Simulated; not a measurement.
# SnS (Pnma): the dielectric response by several routes

Wanted: ε∞ of SnS (Pnma) from perturbation theory, a sum over states and the RPA step of G0W0, with cost.

Calculated with an electronic-structure code; linear response on PBE, plane waves, PAW.

## 1. Set-up

Symmetry: Pnma, No. 62, orthorhombic system. Conventional cell: a = 11.200 Å, b = 3.987 Å, c = 4.334 Å, α = 90.00°, β = 90.00°, γ = 90.00°. Nearest to Sn lie 3 S at 2.63 to 2.67 Å. Nearest to S lie 3 Sn at 2.63 to 2.67 Å. Farther neighbours and most contacts between anions are not listed.

Coordinates:

```cif
data_structure
_symmetry_space_group_name_H-M 'Pnma'
_symmetry_Int_Tables_number 62
_cell_length_a 11.2000
_cell_length_b 3.9870
_cell_length_c 4.3340
_cell_angle_alpha 90.000
_cell_angle_beta 90.000
_cell_angle_gamma 90.000
_cell_volume 193.53
loop_
_atom_site_label
_atom_site_type_symbol
_atom_site_symmetry_multiplicity
_atom_site_Wyckoff_symbol
_atom_site_fract_x
_atom_site_fract_y
_atom_site_fract_z
_atom_site_occupancy
Sn1 Sn 4 c 0.11940 0.25000 0.11980 1
S1 S 4 c 0.85080 0.25000 0.47930 1
```

The cell and positions come from the Crystallography Open Database and are kept as given unless a step says otherwise. The default PAW set here is soft_2. Its files were made with PBE.

## 2. Response to a homogeneous field

The response to a uniform field gives ε∞, a yardstick for the screening that GW builds on its mesh.

This step: dielectric response by perturbation theory, PBE, plane waves, PAW.

Input file input.yaml:

```yaml
crystal:
  lattice:
    - [11.2, 0.0, 0.0]
    - [0.0, 3.987, 0.0]
    - [0.0, 0.0, 4.334]
  atoms:
    - { symbol: Sn, position: [0.1194, 0.25, 0.1198] }
    - { symbol: Sn, position: [0.3806, 0.75, 0.6198] }
    - { symbol: Sn, position: [0.6194, 0.25, 0.3802] }
    - { symbol: Sn, position: [0.8806, 0.75, 0.8802] }
    - { symbol: S, position: [0.8508, 0.25, 0.4793] }
    - { symbol: S, position: [0.6492, 0.75, 0.9793] }
    - { symbol: S, position: [0.3508, 0.25, 0.0207] }
    - { symbol: S, position: [0.1492, 0.75, 0.5207] }
kpoints:
  mp_grid: { grid: [2, 6, 6] }
hamiltonian:
  xc: pbe
scf:
  occupations: { method: fixed }
dielectric: {}
```

Launch:

```sh
$ dft run input.yaml --threads 2 --pin off --max-ram 92160MiB --backend cuda --events-out ev --progress --plain --runs-dir out --devices 1 --max-vram 13GiB  # rebuilt from the run's record
```

Numbers of over 12 decimals in the logs are rounded to 6 here.

What it wrote:

```text
GPUs: using 1 of 1 available (devices: 1).
Engine: dft, x86_64-unknown-linux-gnu
Pseudopotentials: kind: paw
Pseudopotential: Sn, paw, valence charge 14, recommended cutoff 420 eV (normal), Sn.paw
Pseudopotential: S, paw, valence charge 6, recommended cutoff 420 eV (normal), S.paw
Functional definition: PBE
  parameter kappa = 0.804
  parameter beta = 0.066725
  exchange = pbe_x(kappa = kappa, mu = beta*pi^2/3)
  correlation = pbe_c(beta = beta)
device memory: the entry about to start is reckoned to put 2.1 GiB on a device that reports 54.9 GiB free (of which the cap on the GPU budget leaves the run 13.0 GiB)
GPU FFT provider: cuFFT
GPU libraries: cuBLAS 13.8.2, cuFFT 12.4.0, cuSOLVER 12.3.4
Crystal: 8 atoms, lattice volume = 193.532 Å³
Basis set: ecut = 420 eV, 3783 PW (Γ), exchange–correlation on 160×60×60 points (8 copies of the dense FFT grid, shifted against one another)
Bands: 48, of which v1, the nominal top of the filled ones, is band 40 counted from 1 (39 counted from 0)
Symmetry: 8 space group operations
k-points: 40 of 72 (irreducible under 1 space group operation, time reversal used)
Non-local potential: Sn, projectors of the file, l = 0: 2, l = 1: 2, l = 2: 2, l = 3: 2
Non-local potential: S, projectors of the file, l = 0: 2, l = 1: 2, l = 2: 2
PAW form: soft (Blöchl's): semilocal exchange-correlation on the pseudo side does not see the compensation charge
PAW one-centre angular grid: Sn, 590 points (default); XC on 64 Gauss nodes
PAW one-centre angular grid: S, 110 points (default); XC on 64 Gauss nodes
Initial density: superposition of atomic densities (neutral atoms: chi_scale 0, normalization atom), corrected by the library's trained network
Initial wavefunctions: pseudopotential atomic-orbital guess
GPU buffer pool allocated for 72000 grid points (all kernels)
GPU transforms: local potential and band sums: pruned to the plane-wave sphere, on 75×27×30
Functional: x = pbe(κ = 0.804, μ = 0.219515), c = pbe(β = 0.066725)
SCF iter   1: F=—  HF=-27708.662036 eV  |F-HF|=—  |Δ(HF+E_count)|=         —  Δρ=1.59e-3  dr2=7.23e-3  ethr=1.77e-3  ⟨swp⟩=4.9  Hψ=6537  notcnv=0  defer=226
preconditioner: auto → Resta (q_TF=auto, 2.355 Å⁻¹)  ε∞=3.2  [insulator: Δε(μ)=0.835 eV  Ē_g=16.259 eV  n_scr=48 (ndim 8)  ℏωp=23.9 eV  f_vac=0.000  ε∞_Penn≈3.2]
SCF iter   2: F=—  HF=-27708.659037 eV  |F-HF|=—  |Δ(HF+E_count)|=   3.00e-3  Δρ=7.03e-4  dr2=7.09e-4  ethr=9.03e-6  ⟨swp⟩=2.9  Hψ=4000  notcnv=0  defer=232
SCF iter   3: F=—  HF=-27708.659468 eV  |F-HF|=—  |Δ(HF+E_count)|=   4.31e-4  Δρ=3.41e-4  dr2=1.52e-4  ethr=8.87e-7  ⟨swp⟩=2.2  Hψ=3207  notcnv=0  defer=232
SCF iter   4: F=—  HF=-27708.659696 eV  |F-HF|=—  |Δ(HF+E_count)|=   2.27e-4  Δρ=7.62e-5  dr2=8.93e-6  ethr=1.89e-7  ⟨swp⟩=2.0  Hψ=2449  notcnv=0  defer=165
SCF iter   5: F=—  HF=-27708.659912 eV  |F-HF|=—  |Δ(HF+E_count)|=   2.16e-4  Δρ=1.19e-5  dr2=2.35e-7  ethr=1.12e-8  ⟨swp⟩=2.9  Hψ=3349  notcnv=0  defer=129
SCF iter   6: F=—  HF=-27708.659912 eV  |F-HF|=—  |Δ(HF+E_count)|=   2.00e-7  Δρ=3.82e-6  dr2=2.30e-8  ethr=2.93e-10  ⟨swp⟩=2.0  Hψ=3409  notcnv=0  defer=131
SCF iter   7: F=—  HF=-27708.659912 eV  |F-HF|=—  |Δ(HF+E_count)|=   2.04e-8  Δρ=6.57e-7  dr2=8.02e-10  ethr=2.87e-11  ⟨swp⟩=2.0  Hψ=3124  notcnv=0  defer=131
SCF iter   8: F=-27708.659912 eV  HF=-27708.659912 eV  |F-HF|=1.82e-11  |Δ(HF+E_count)|=  6.73e-10  Δρ=1.84e-7  dr2=6.38e-11  ethr=1.00e-12  ⟨swp⟩=11.1  Hψ=7984  notcnv=0
SCF 1 converged in 8 iterations: F = -27708.659912 eV  dr2 = 6.38e-11
  greatest PAW one-centre occupation: 0.992 electrons in one spin orbital (limit 2), on the Sn atom at site 3 (counted from 0), in its partial waves of l = 2
the response reads at least the filled bands of the reference SCF and the lowest empty band at each k-point, and that SCF's band table does not vouch for those bands. The notice of the band table in this run's record says why
device memory: the entry about to start is reckoned to put 0.1 GiB (of the 0.2 GiB reckoned in all, the device holds 0.2 GiB already) on a device that reports 54.6 GiB free (of which the cap on the GPU budget leaves the run 12.9 GiB)
device memory: the entry about to start is reckoned to put 2.1 GiB (of the 2.2 GiB reckoned in all, the device holds 0.2 GiB already) on a device that reports 54.6 GiB free (of which the cap on the GPU budget leaves the run 12.9 GiB)
DFPT response loops at Γ: preconditioner auto → Resta (q_TF=auto, 2.355 Å⁻¹)  ε∞=8.4 (no band partly filled); β = 1.00, the filter's whole step (`scf.mixing.beta` (0.50) is not read by the response loops at its default; to damp them type it under 1.00, their step now; it binds the ground state too); Broyden in place of MSR1
── the response to a field inside a basis, on 6×14×12 k-points: an SCF that follows is theirs, and a resumed run solves both again ──
device memory: the entry about to start is reckoned to put 0.8 GiB on a device that reports 55.5 GiB free (of which the cap on the GPU budget leaves the run 12.9 GiB)
GPU FFT provider: cuFFT
GPU libraries: cuBLAS 13.8.2, cuFFT 12.4.0, cuSOLVER 12.3.4
Bands: 41, of which v1, the nominal top of the filled ones, is band 40 counted from 1 (39 counted from 0)
k-points: 126 of 1008
Initial density: handed on by an earlier stage of this run
Initial wavefunctions: pseudopotential atomic-orbital guess (no wavefunctions were taken with the density)
GPU buffer pool allocated for 72000 grid points (all kernels)
GPU transforms: band sums: pruned to the plane-wave sphere, on 75×27×30
Eigensolver: Dense (126 Hₖ)
SCF iter   1: F=—  HF=-27708.549843 eV  |F-HF|=—  |Δ(HF+E_count)|=         —  Δρ=4.71e-4  dr2=2.28e-4  ethr=1.00e-1
preconditioner: auto → Resta (q_TF=auto, 2.355 Å⁻¹)  ε∞=3.5  [insulator: Δε(μ)=0.901 eV  Ē_g=15.003 eV  n_scr=48 (ndim 8)  ℏωp=23.9 eV  f_vac=0.000  ε∞_Penn≈3.5]
SCF iter   2: F=—  HF=-27708.549879 eV  |F-HF|=—  |Δ(HF+E_count)|=   3.59e-5  Δρ=2.55e-4  dr2=6.09e-5  ethr=2.85e-7
SCF iter   3: F=—  HF=-27708.549905 eV  |F-HF|=—  |Δ(HF+E_count)|=   2.64e-5  Δρ=3.65e-5  dr2=2.69e-6  ethr=7.61e-8
SCF iter   4: F=—  HF=-27708.549906 eV  |F-HF|=—  |Δ(HF+E_count)|=   6.40e-7  Δρ=8.71e-6  dr2=1.96e-7  ethr=3.37e-9
SCF iter   5: F=-27708.549906 eV  HF=-27708.549906 eV  |F-HF|=1.23e-9  |Δ(HF+E_count)|=   1.08e-7  Δρ=1.98e-6  dr2=1.03e-8  ethr=2.45e-10
SCF 1 converged in 5 iterations: F = -27708.549906 eV  dr2 = 1.03e-8
  greatest PAW one-centre occupation: 0.992 electrons in one spin orbital (limit 2), on the Sn atom at site 2 (counted from 0), in its partial waves of l = 2
device memory: the entry about to start is reckoned to put 0.1 GiB (of the 0.6 GiB reckoned in all, the device holds 0.5 GiB already) on a device that reports 57.6 GiB free (of which the cap on the GPU budget leaves the run 12.4 GiB)
device memory: the entry about to start is reckoned to put 5.0 GiB on a device that reports 55.3 GiB free (of which the cap on the GPU budget leaves the run 12.7 GiB)
DFPT response loops at Γ: preconditioner auto → Resta (q_TF=auto, 2.355 Å⁻¹)  ε∞=8.2 (no band partly filled); β = 1.00, the filter's whole step (`scf.mixing.beta` (0.50) is not read by the response loops at its default; to damp them type it under 1.00, their step now; it binds the ground state too); Broyden in place of MSR1
SCF converged after 8 iterations
Free energy (F): -27708.659912 eV
Harris-Foulkes:  -27708.659912 eV  (|F-HF|=1.82e-11)
Internal energy: -27708.659912 eV  (E = F + TS)
E sigma→0 (E₀):  -27708.659912 eV
Fermi energy:    8.234200 eV
--- Per-component energies (eV) ---
  E_band       = -404.401621
  E_kinetic    = 1169.334377
  E_local      = -4299.850680  (includes V_loc(G=0)·N_el)
  E_nonlocal   = -16.180011
  E_hartree    = 2451.400745
  E_xc         = -1921.447695
  E_vxc        = -736.193488  (∫ρ·V_xc dr)
  E_paw        = -18936.446001  (= ΣΔE_a)
  E_vpaw       = -1424.312951  (= ΣTr[D̂ρ^β])
  E_aug_tail   = 0.000005  (compensation charges beyond the density's cutoff)
  E_ewald      = -6155.470652
  E_smearing   = -0.000000  (= −TS)
  E_closure    = 0.000000  (closes the sum)
  Σ components = -27708.659912   (vs F -27708.659912, Δ=0.00e0)
--- Band table (eV; the first three rows and the last of 40) ---
  k-point 0: bands = [... 36 lower, 6.3707, 7.0901, 7.4853, 7.7477, 9.2228, 11.2099, 11.2556, 11.3259, ... 4 higher]
  k-point 1: bands = [... 36 lower, 6.5281, 7.1666, 7.6078, 7.7487, 9.3977, 10.3822, 11.3090, 11.3590, ... 4 higher]
  k-point 2: bands = [... 36 lower, 6.8623, 7.7240, 7.7466, 8.1755, 9.4699, 10.0906, 10.1473, 10.5241, ... 4 higher]
  k-point 39: bands = [... 36 lower, 6.6244, 6.6244, 6.6244, 6.6244, 10.9281, 10.9281, 10.9281, 10.9281, ... 4 higher]
--- Dielectric response (ions clamped): 3 representative field directions + reference, inside a basis on a mesh of 1008 k-points (Σ response iterations 15) ---
  ε∞ (high-frequency dielectric tensor):
       14.624047     0.000000     0.000000
        0.000000    16.598789     0.000000
        0.000000     0.000000    14.251206
  Born effective charges Z* (e; rows j = field, columns β = displacement):
    site 0:
         3.65714    0.00000    0.18559
         0.00000    3.95182    0.00000
        -0.62273    0.00000    3.29220
    site 1:
         3.65714    0.00000   -0.18559
        -0.00000    3.95182    0.00000
         0.62273    0.00000    3.29220
    site 2:
         3.65714    0.00000   -0.18559
        -0.00000    3.95182    0.00000
         0.62273    0.00000    3.29220
    site 3:
         3.65714    0.00000    0.18559
         0.00000    3.95182    0.00000
        -0.62273    0.00000    3.29220
    site 4:
        -3.65714    0.00000   -0.73278
        -0.00000   -3.95182    0.00000
        -0.57816    0.00000   -3.29220
    site 5:
        -3.65714    0.00000    0.73278
        -0.00000   -3.95182    0.00000
         0.57816    0.00000   -3.29220
    site 6:
        -3.65714    0.00000    0.73278
        -0.00000   -3.95182    0.00000
         0.57816    0.00000   -3.29220
    site 7:
        -3.65714    0.00000   -0.73278
        -0.00000   -3.95182    0.00000
        -0.57816    0.00000   -3.29220
  Z* charge neutrality: 2.474e-2 e pre-enforcement
  solved inside a basis spanned on kpoints, on 6×14×12 k-points: ε∞ is read to err by 1.1e-1, Z* by 3.1e-2 e (field_mesh: kpoints solves on kpoints); Z* is corrected for what the basis lacks
```

Wall time 1.7 min (1 × NVIDIA H100 80GB HBM3 (shared by 6 runs) with 2 threads of AMD EPYC 7R13 (Zen 3), shared host); peak memory 5.7 GiB; 2.7 min of CPU time.

Reading the cycles: dr2 is the Hartree energy of the density residual (eV), the measure of convergence; HF is the Harris–Foulkes estimate of the energy, which meets the free energy F at convergence.

Numbers from this step:

- stated error of ε∞: 0.11

One over ε∞ averages 0.07, well under the quarter of exact exchange in PBE0, which by this rule of thumb may open the gap too far.

High-frequency dielectric tensor:

```
14.62  0.00  0.00
 0.00 16.60  0.00
 0.00  0.00 14.25
```

Born effective charge (e), principal values of the symmetric part by kind of site:

```csv
atom,atoms with these values,low,middle,high,mean
Sn1,4,3.19,3.76,3.95,3.63
S5,4,-4.16,-3.95,-2.79,-3.63
```

In full for S5:

```
-3.66  0.00 -0.73
 0.00 -3.95  0.00
-0.58  0.00 -3.29
```

## 3. Independent-particle spectrum

The independent-particle spectrum shows where the oscillator strength lies, before excitons and local fields.

This step: independent-particle optics on PBE, plane waves, PAW.

input.yaml, as its differences from that of step 2:

```diff
@@ -20,2 +20,4 @@
   occupations: { method: fixed }
-dielectric: {}
+  n_extra_bands: 132
+output:
+  optics: { e_range: [0, 25], de: 0.1, sigma: 0.2 }
```

What it wrote:

```text
[...]
GPUs: using 1 of 1 available (devices: 1).
[...]
GPU FFT provider: cuFFT
GPU libraries: cuBLAS 13.8.2, cuFFT 12.4.0, cuSOLVER 12.3.4
Crystal: 8 atoms, lattice volume = 193.532 Å³
Basis set: ecut = 420 eV, 3783 PW (Γ)
Bands: 172, of which v1, the nominal top of the filled ones, is band 40 counted from 1 (39 counted from 0)
Symmetry: 8 space group operations
[...]
k-points: 32 of 72
[...]
GPU buffer pool allocated for 60750 grid points (all kernels)
[...]
SCF iter   1: F=—  HF=-27708.661692 eV  |F-HF|=—  |Δ(HF+E_count)|=         —  Δρ=1.55e-3  dr2=6.79e-3  ethr=1.77e-3  ⟨swp⟩=4.9  Hψ=18846  notcnv=0  defer=4135
[...]
SCF iter  10: F=-27708.659928 eV  HF=-27708.659928 eV  |F-HF|=0.00e0  |Δ(HF+E_count)|=  1.09e-11  Δρ=2.00e-8  dr2=6.09e-13  ethr=1.00e-12  ⟨swp⟩=16.4  Hψ=52796  notcnv=0
SCF 1 converged in 10 iterations: F = -27708.659928 eV  dr2 = 6.09e-13
[...]
Optics k sum: 0 of 32 k-points
Optics k sum: 2 of 32 k-points
[...]
Optics k sum: 32 of 32 k-points
[...]
SCF converged after 10 iterations
Free energy (F): -27708.659928 eV
[...]
Internal energy: -27708.659928 eV  (E = F + TS)
E sigma→0 (E₀):  -27708.659928 eV
Fermi energy:    8.234190 eV
[...]
--- Band table (eV; the first three rows and the last of 32) ---
  k-point 0: bands = [... 36 lower, 6.3707, 7.0901, 7.4853, 7.7477, 9.2228, 11.2099, 11.2557, 11.3259, ... 128 higher]
  k-point 1: bands = [... 36 lower, 6.5281, 7.1666, 7.6078, 7.7487, 9.3977, 10.3822, 11.3090, 11.3590, ... 128 higher]
  k-point 2: bands = [... 36 lower, 6.8623, 7.7240, 7.7466, 8.1754, 9.4699, 10.0906, 10.1473, 10.5241, ... 128 higher]
  k-point 31: bands = [... 36 lower, 6.6244, 6.6244, 6.6244, 6.6244, 10.9281, 10.9281, 10.9281, 10.9281, ... 128 higher]
```

It took 87 s on 1 × NVIDIA H100 80GB HBM3 (shared by 6 runs) with 2 threads; peak memory 2.9 GiB.

This step gave:

```yaml
eps_infinity_without_local_fields_xx_yy_zz: 15.54, 17.51, 15.44
electrons_in_the_f_sum_xx_yy_zz: 67.09, 67.26, 67.20
bands_in_the_explicit_sum_the_static_value_is_completed_to_all_bands: 172
```

The sum gives ε∞ = 15.54, 17.51 and 15.44 without local fields.

Independent particles, no local fields, Gaussian width 0.2 eV. The ε₂ by photon energy; read off at these points:

```csv
photon energy (eV),xx,yy,zz
0.50,3.7e-5,0.00250,0
1.00,0.0862,1.74,0.185
1.50,3.37,5.43,6.27
2.00,20.7,18.2,12.4
2.10,21.5,21.1,13.1
2.40,17.5,30.7,16.9
2.50,16.2,30.0,17.6
3.00,12.8,16.8,18.2
3.50,17.1,14.6,20.7
3.70,20.2,15.2,21.0
3.80,20.2,15.4,20.5
4.00,18.1,15.7,18.3
4.50,13.5,13.1,12.0
5.00,10.0,10.7,8.60
5.50,9.28,8.32,7.62
6.00,6.78,7.14,6.00
6.50,4.35,5.27,4.65
7.00,4.25,3.56,3.60
7.50,3.52,3.13,2.87
8.00,3.30,2.86,2.92
8.50,2.98,2.64,3.07
9.00,2.77,2.55,2.78
9.50,2.60,2.10,2.41
10.00,2.16,1.87,2.48
10.50,1.52,1.48,2.12
11.00,1.36,1.21,1.67
11.50,1.14,1.02,1.15
12.00,0.828,0.878,0.948
12.50,0.703,0.832,0.837
13.00,0.589,0.686,0.740
13.50,0.611,0.612,0.642
14.00,0.530,0.534,0.567
14.50,0.460,0.460,0.472
15.00,0.408,0.399,0.401
15.50,0.343,0.363,0.367
16.00,0.334,0.309,0.326
16.50,0.301,0.271,0.314
17.00,0.257,0.254,0.271
17.50,0.229,0.228,0.230
18.00,0.213,0.199,0.190
18.50,0.180,0.181,0.163
19.00,0.157,0.149,0.151
19.50,0.123,0.124,0.122
20.00,0.106,0.114,0.113
20.50,0.0921,0.0920,0.103
21.00,0.0866,0.0766,0.0932
21.50,0.0758,0.0676,0.0768
22.00,0.0732,0.0691,0.0732
22.50,0.151,0.155,0.144
23.00,0.264,0.249,0.254
23.50,0.278,0.271,0.282
24.00,0.291,0.277,0.295
24.50,0.359,0.346,0.360
25.00,0.261,0.251,0.288
```

(Part 1 of 2 ends here.)

[Paths, hosts, dates, memory and timing lines, banners, echoed tables and standing remarks are left out of the program output.]

[Logs are printed without paths, hosts, clocks, repeated set-up lines and the standing remarks that a program may print on its own settings, such as how far it seeks lower states.]

[Runs of the session that timed out or met a known fault of the program may be left out.]

[Cells called generated may have been cut or substituted from an entry of the Crystallography Open Database or the Materials Project.]

[Hosts, paths, dates, database ids (printed as entryN), source tags and the programs' standing remarks are cut or masked in the printed files.]
